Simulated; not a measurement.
System: MnHg, space group P4/mmm.

The structure is tetragonal, space group P4/mmm (No. 123). Conventional cell: a = 3.288 Å, b = 3.288 Å, c = 3.313 Å, α = 90.00°, β = 90.00°, γ = 90.00°. Nearest to Mn lie 8 Hg at 2.85 Å. Hg has 8 Mn at 2.85 Å nearest. Farther neighbours are not listed.

```
Mn Hg
1.0
     6.57600    0.00000    0.00000
     3.28800    3.28800    0.00000
     0.00000    0.00000    3.31300
Mn Hg
2 2
Direct
  0.00000 0.50000 0.50000
  0.50000 0.50000 0.50000
  0.00000 0.00000 0.00000
  0.50000 0.00000 0.00000
```

Method: PBEsol; plane-wave spin-polarised DFT, collinear, PAW, self-consistent single point; PAW set soft_1. Run with cutoff 420 eV, 6×12×12 k-mesh, Fermi-Dirac occupations, smearing width 0.1 eV, search for lower states off, initial order antiferro q=(1/2,1/2,0) +-, supercell matrix ([2, 0, 0], [1, 1, 0], [0, 0, 1]), start orbitals atoms, PAW set soft 1, starting moments 3.5 -3.5 0 0 μB. Functional: PBEsol. The cell is a database entry; whether it is the phase that this substance takes at low temperature was not checked, so the results belong to this structure alone. The program's own search for lower states was off in the run that this rests on.

**Question.** Predict the site moment.

Opposed moments of equal size cancel, so the cell has no net moment. Symmetry leaves 2 kinds of site among the 4 atoms, and equivalent atoms carry values of equal size. Of the site moment by atom, the largest in size is 3.84 μB, on Mn1.

Site moment by atom:

```
atom  site moment (μB)
 Mn1              3.84
 Mn2             -3.84
 Hg3              0.00
 Hg4              0.00
```

Measured cost: 11 s on 4 threads of Arm Neoverse V1, shared host (SCF, PBEsol, spin-polarised, MnHg, 4 atoms, k-mesh 6×12×12, cutoff 420 eV).

[Logs and program files are shortened in this print: banners, set-up blocks, solver, clock and traceback lines can be left out without a mark of their own.]

[Logs are printed without paths, hosts, clocks, repeated set-up lines and the standing remarks that a program may print on its own settings, such as how far it seeks lower states.]

[Hosts, paths, dates, database ids (printed as entryN), source tags and the programs' standing remarks are cut or masked in the printed files.]

[Where a cell is said to come from a database of computed structures, the database is the Materials Project.]
